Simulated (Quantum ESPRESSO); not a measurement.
# MnCO3: which magnetic order is lowest

Aim: find out which collinear order of MnCO3 costs least.

Method: PBE with U = 4 eV on Mn d (ortho-atomic projectors); plane waves with GBRV 1.5 PBE potentials, no spin-orbit coupling, in Quantum ESPRESSO 7.5.

### Step 1. The structure

It takes space group R3c (No. 161, trigonal). Conventional cell: a = 4.778 Å, b = 4.778 Å, c = 15.508 Å, α = 90.00°, β = 90.00°, γ = 120.00°. Nearest to Mn lie 6 O at 2.18 to 2.19 Å. Nearest to C lie 3 O at 1.29 Å. O has 1 C at 1.29 Å and 2 Mn at 2.18 to 2.19 Å nearest. Farther neighbours and most contacts between anions are not listed.

The cell comes from Materials Project 2023-11-01, a database of computed structures, and need not be the stable phase.

### Step 2. Start 1: ferro ++

The signs are those of the starting moments on the seeded atoms, the atoms that are given a moment.

pw.in reads:

```
&CONTROL
  calculation = 'scf'
  prefix = 'pwscf'
  outdir = './tmp'
  pseudo_dir = './pseudo'
  disk_io = 'nowf'
/
&SYSTEM
  ibrav = 0
  celldm(1) = 8
  nat = 10
  ntyp = 3
  ecutwfc = 40
  ecutrho = 280
  nbnd = 55
  occupations = 'smearing'
  smearing = 'fd'
  degauss = 0.00367493
  nspin = 2
  starting_magnetization(1) = 0.3
  starting_magnetization(2) = 0
  starting_magnetization(3) = 0
/
&ELECTRONS
  conv_thr = 2d-08
  electron_maxstep = 150
  mixing_beta = 0.3
/
ATOMIC_SPECIES
Mn     54.9380 mn_pbe_v1.5.uspp.F.UPF
C      12.0110 c_pbe_v1.2.uspp.F.UPF
O      15.9990 o_pbe_v1.2.uspp.F.UPF
CELL_PARAMETERS alat
   0.5642953246049    0.3257960575594    1.2210413062477
  -0.5642953246049    0.3257960575594    1.2210413062477
   0.0000000000000   -0.6515921151189    1.2210413062477
ATOMIC_POSITIONS crystal
Mn      0.9898762800    0.9898762800    0.9898762800
Mn      0.4898762800    0.4898762800    0.4898762800
C       0.7403212100    0.7403212100    0.7403212100
C       0.2403212100    0.2403212100    0.2403212100
O       0.2410439500    0.5101445800    0.9694996900
O       0.9694996900    0.2410439500    0.5101445800
O       0.5101445800    0.9694996900    0.2410439500
O       0.4694996900    0.0101445800    0.7410439500
O       0.0101445800    0.7410439500    0.4694996900
O       0.7410439500    0.4694996900    0.0101445800
K_POINTS automatic
6 6 6 0 0 0
HUBBARD {ortho-atomic}
U Mn-3d 4.0000
```

The run is started by

```bash
$ OMP_NUM_THREADS=1 mpirun -n 4 pw.x -nk 4 -in pw.in > pw.out
```

The log of the run:

```text
Program PWSCF v.7.5 starts

     Message from routine setup:
     using ibrav=0 with symmetry is DISCOURAGED, use correct ibrav instead

     K-points division:     npool     =       4
     Subspace diagonalization in iterative solution of the eigenvalue problem:

     G-vector sticks info
     --------------------
     sticks:   dense  smooth     PW     G-vecs:    dense   smooth      PW
     Sum        2029    1159    361                54509    23535    4017

     Using Slab Decomposition

     bravais-lattice index     =            0
     lattice parameter (alat)  =       8.0000  a.u.
     unit-cell volume          =     689.6105 (a.u.)^3
     number of atoms/cell      =           10
     number of atomic types    =            3
     number of electrons       =        74.00
     number of Kohn-Sham states=           55
     kinetic-energy cutoff     =      40.0000  Ry
     charge density cutoff     =     280.0000  Ry
     scf convergence threshold =      2.0E-08
     mixing beta               =       0.3000
     number of iterations used =            8  plain     mixing
     Exchange-correlation= SLA  PW   PBE  PBE
                           (   1   4   3   4   0   0   0)
     Hubbard projectors: ortho-atomic
     Hubbard parameters of DFT+U (Dudarev formulation) in eV:
     U(Mn-3d) =  4.0000

     Internal variables: lda_plus_u =T, lda_plus_u_kind = 0

     Internal variables: orbital_resolved =F, hub_pot_fix =F, apply_U = F

     celldm(1)=   8.000000  celldm(2)=   0.000000  celldm(3)=   0.000000
     celldm(4)=   0.000000  celldm(5)=   0.000000  celldm(6)=   0.000000

     crystal axes: (cart. coord. in units of alat)
               a(1) = (   0.564295   0.325796   1.221041 )
               a(2) = (  -0.564295   0.325796   1.221041 )
               a(3) = (   0.000000  -0.651592   1.221041 )

     reciprocal axes: (cart. coord. in units 2 pi/alat)
               b(1) = (  0.886061  0.511567  0.272991 )
               b(2) = ( -0.886061  0.511567  0.272991 )
               b(3) = ( -0.000000 -1.023135  0.272991 )

     PseudoPot. # 1 for Mn read from file:
     mn_pbe_v1.5.uspp.F.UPF
     Pseudo is Ultrasoft + core correction, Zval = 15.0
     Generated by new atomic code, or converted to UPF format
     Using radial grid of  859 points,  6 beta functions with:
                l(1) =   0
                l(2) =   0
                l(3) =   1
                l(4) =   1
                l(5) =   2
                l(6) =   2
     Q(r) pseudized with  8 coefficients,  rinner =    0.950   0.950   0.950
                                                       0.950   0.950

     PseudoPot. # 2 for C  read from file:
     c_pbe_v1.2.uspp.F.UPF
     Pseudo is Ultrasoft + core correction, Zval =  4.0
     Generated by new atomic code, or converted to UPF format
     Using radial grid of  721 points,  4 beta functions with:
                l(1) =   0
                l(2) =   0
                l(3) =   1
                l(4) =   1
     Q(r) pseudized with  8 coefficients,  rinner =    1.100   1.100   1.100

     PseudoPot. # 3 for O  read from file:
     o_pbe_v1.2.uspp.F.UPF
     Pseudo is Ultrasoft + core correction, Zval =  6.0
     Generated by new atomic code, or converted to UPF format
     Using radial grid of  737 points,  5 beta functions with:
                l(1) =   0
                l(2) =   0
                l(3) =   1
                l(4) =   1
                l(5) =   2
     Q(r) pseudized with  8 coefficients,  rinner =    0.900   0.900   0.900
                                                       0.900   0.900

     atomic species   valence    mass     pseudopotential
     Mn               15.00    54.93800     Mn( 1.00)
     C                 4.00    12.01100     C ( 1.00)
     O                 6.00    15.99900     O ( 1.00)

     Starting magnetic structure
     atomic species   magnetization
     Mn              0.300
     C               0.000
     O               0.000

      6 Sym. Ops. (no inversion) found ( 3 have fractional translation)

   Cartesian axes

     site n.     atom                  positions (alat units)
         1        Mn     tau(   1) = (   0.0000000  -0.0000000   3.6260395  )
         2        Mn     tau(   2) = (  -0.0000000  -0.0000000   1.7944775  )
         3        C      tau(   3) = (   0.0000000  -0.0000000   2.7118883  )
         4        C      tau(   4) = (   0.0000000  -0.0000000   0.8803264  )
         5        O      tau(   5) = (  -0.1518522  -0.3869841   2.1010314  )
         6        O      tau(   6) = (   0.4110642   0.0619842   2.1010314  )
         7        O      tau(   7) = (  -0.2592119   0.3249999   2.1010314  )
         8        O      tau(   8) = (   0.2592119  -0.3265922   1.4905107  )
         9        O      tau(   9) = (  -0.4124431  -0.0611880   1.4905107  )
        10        O      tau(  10) = (   0.1532312   0.3877802   1.4905107  )

     number of k points=    32  Fermi-Dirac smearing, width (Ry)=  0.0037
                       cart. coord. in units 2pi/alat
        k(    1) = (   0.0000000   0.0000000   0.0000000), wk =   0.0046296
        k(    2) = (  -0.0000000  -0.1705225   0.0454985), wk =   0.0277778
        k(    3) = (  -0.0000000  -0.3410450   0.0909970), wk =   0.0277778
        k(    4) = (   0.0000000   0.5115675  -0.1364955), wk =   0.0138889
        k(    5) = (  -0.1476768  -0.0852612   0.0909970), wk =   0.0277778
        [... 27 further k-points ...]

     Dense  grid:    54509 G-vectors     FFT dimensions: (  60,  60,  60)

     Smooth grid:    23535 G-vectors     FFT dimensions: (  48,  48,  48)

     Check: negative core charge=   -0.000031
     Generating pointlists ...
     new r_m :   0.2128 (alat units)  1.7028 (a.u.) for type    1
     new r_m :   0.1258 (alat units)  1.0068 (a.u.) for type    2
     new r_m :   0.1258 (alat units)  1.0068 (a.u.) for type    3

     Initial potential from superposition of free atoms

     starting charge      72.9997, renormalised to      74.0000

     STARTING HUBBARD OCCUPATIONS:

     =================== HUBBARD OCCUPATIONS ===================
     ------------------------ ATOM    1 ------------------------
     Tr[ns(  1)] (up, down, total) =   5.00000  0.00000  5.00000
     Atomic magnetic moment for atom   1 =   5.00000
     [... lines left out ...]
     ------------------------ ATOM    2 ------------------------
     Tr[ns(  2)] (up, down, total) =   5.00000  0.00000  5.00000
     Atomic magnetic moment for atom   2 =   5.00000
     [... lines left out ...]
     Number of occupied Hubbard levels =   10.0000

     Atomic wfc used for Hubbard projectors are orthogonalized

     Starting wfcs are   58 randomized atomic wfcs

     Self-consistent Calculation

     iteration #  1     ecut=    40.00 Ry     beta= 0.30
     Davidson diagonalization with overlap
     ethr =  1.00E-02,  avg # of iterations =  4.6

     =================== HUBBARD OCCUPATIONS ===================
     ------------------------ ATOM    1 ------------------------
     Tr[ns(  1)] (up, down, total) =   4.95911  0.12712  5.08623
     Atomic magnetic moment for atom   1 =   4.83200
     [... lines left out ...]
     ------------------------ ATOM    2 ------------------------
     Tr[ns(  2)] (up, down, total) =   4.95911  0.12712  5.08623
     Atomic magnetic moment for atom   2 =   4.83200
     [... lines left out ...]
     Number of occupied Hubbard levels =   10.1725

     total energy              =    -639.09678206 Ry
     estimated scf accuracy    <       1.28996101 Ry

     total magnetization       =    10.00 Bohr mag/cell
     absolute magnetization    =    10.00 Bohr mag/cell

     iteration #  2     ecut=    40.00 Ry     beta= 0.30
     Davidson diagonalization with overlap
     ethr =  1.74E-03,  avg # of iterations =  2.2

     total energy              =    -639.26802488 Ry
     estimated scf accuracy    <       0.11017997 Ry

     total magnetization       =    10.00 Bohr mag/cell
     absolute magnetization    =    10.00 Bohr mag/cell

     iteration #  3     ecut=    40.00 Ry     beta= 0.30
     Davidson diagonalization with overlap
     ethr =  1.49E-04,  avg # of iterations =  7.5

     negative rho (up, down):  0.000E+00 3.493E-04

     total energy              =    -639.28599104 Ry
     estimated scf accuracy    <       0.03526967 Ry

     total magnetization       =    10.00 Bohr mag/cell
     absolute magnetization    =    10.00 Bohr mag/cell

     [... further iterations left out ...]

     iteration #  7     ecut=    40.00 Ry     beta= 0.30
     Davidson diagonalization with overlap
     ethr =  4.44E-08,  avg # of iterations =  2.0

     negative rho (up, down):  0.000E+00 9.288E-04

     total energy              =    -639.28871439 Ry
     estimated scf accuracy    <       0.00001159 Ry

     total magnetization       =    10.00 Bohr mag/cell
     absolute magnetization    =    10.00 Bohr mag/cell

     iteration #  8     ecut=    40.00 Ry     beta= 0.30
     Davidson diagonalization with overlap
     ethr =  1.57E-08,  avg # of iterations =  2.0

     negative rho (up, down):  0.000E+00 9.254E-04

     total energy              =    -639.28871722 Ry
     estimated scf accuracy    <       0.00000064 Ry

     total magnetization       =    10.00 Bohr mag/cell
     absolute magnetization    =    10.00 Bohr mag/cell

     iteration #  9     ecut=    40.00 Ry     beta= 0.30
     Davidson diagonalization with overlap
     ethr =  8.62E-10,  avg # of iterations =  2.9

     negative rho (up, down):  0.000E+00 9.267E-04

     total energy              =    -639.28871777 Ry
     estimated scf accuracy    <       0.00000082 Ry

     total magnetization       =    10.00 Bohr mag/cell
     absolute magnetization    =    10.00 Bohr mag/cell

     iteration # 10     ecut=    40.00 Ry     beta= 0.30
     Davidson diagonalization with overlap
     ethr =  8.62E-10,  avg # of iterations =  2.0

     negative rho (up, down):  0.000E+00 9.254E-04

     Magnetic moment per site  (integrated on atomic sphere of radius R)
     atom   1 (R=0.213)  charge= 12.4797  magn=  4.2840
     atom   2 (R=0.213)  charge= 12.4797  magn=  4.2840
     atom   3 (R=0.126)  charge=  1.3098  magn=  0.0164
     atom   4 (R=0.126)  charge=  1.3098  magn=  0.0164
     atom   5 (R=0.126)  charge=  3.3373  magn=  0.0290
     atom   6 (R=0.126)  charge=  3.3373  magn=  0.0290
     atom   7 (R=0.126)  charge=  3.3373  magn=  0.0290
     atom   8 (R=0.126)  charge=  3.3373  magn=  0.0290
     atom   9 (R=0.126)  charge=  3.3373  magn=  0.0290
     atom  10 (R=0.126)  charge=  3.3373  magn=  0.0290

     End of self-consistent calculation

     =================== HUBBARD OCCUPATIONS ===================
     ------------------------ ATOM    1 ------------------------
     Tr[ns(  1)] (up, down, total) =   4.97739  0.20796  5.18535
     Atomic magnetic moment for atom   1 =   4.76942
     [... lines left out ...]
     ------------------------ ATOM    2 ------------------------
     Tr[ns(  2)] (up, down, total) =   4.97739  0.20796  5.18535
     Atomic magnetic moment for atom   2 =   4.76942
     [... lines left out ...]
     Number of occupied Hubbard levels =   10.3707

     [... lines left out ...]
     the Fermi energy is     9.2758 ev

!    total energy              =    -639.28871832 Ry
     estimated scf accuracy    <       0.00000001 Ry
     smearing contrib. (-TS)   =      -0.00000000 Ry
     internal energy E=F+TS    =    -639.28871832 Ry

     The total energy is F=E-TS. E is the sum of the following terms:
     one-electron contribution =    -326.21013322 Ry
     hartree contribution      =     199.04252270 Ry
     xc contribution           =    -104.98434752 Ry
     ewald contribution        =    -407.20049276 Ry
     Hubbard energy            =       0.06373248 Ry

     total magnetization       =    10.00 Bohr mag/cell
     absolute magnetization    =    10.00 Bohr mag/cell

     convergence has been achieved in  10 iterations

=------------------------------------------------------------------------------=
   JOB DONE.
=------------------------------------------------------------------------------=
```

Wall time 46 s (4 MPI ranks of AMD EPYC 9R14 (Zen 4), shared host); peak memory 0.8 GiB.

Spin moment in the atom's sphere by atom:

```csv
atom,spin moment in the atom's sphere (μB)
Mn1,4.28
Mn2,4.28
C3,0.02
C4,0.02
O5,0.03
O6,0.03
O7,0.03
O8,0.03
O9,0.03
O10,0.03
```

Numbers from this step:

```yaml
smearing_term_ts: 9.26e-16 eV
magnetization: 10 μB
absolute_magnetization: 10.00 μB
final_state: ferromagnetic
```

[end of part 1 of 3]

[Logs and program files are shortened in this print: banners, set-up blocks, solver, clock and traceback lines can be left out without a mark of their own.]

[Logs are printed without paths, hosts, clocks, repeated set-up lines and the standing remarks that a program may print on its own settings, such as how far it seeks lower states.]

[Hosts, paths, dates, database ids (printed as entryN), source tags and the programs' standing remarks are cut or masked in the printed files.]

[Where a cell is said to come from a database of computed structures, the database is the Materials Project.]
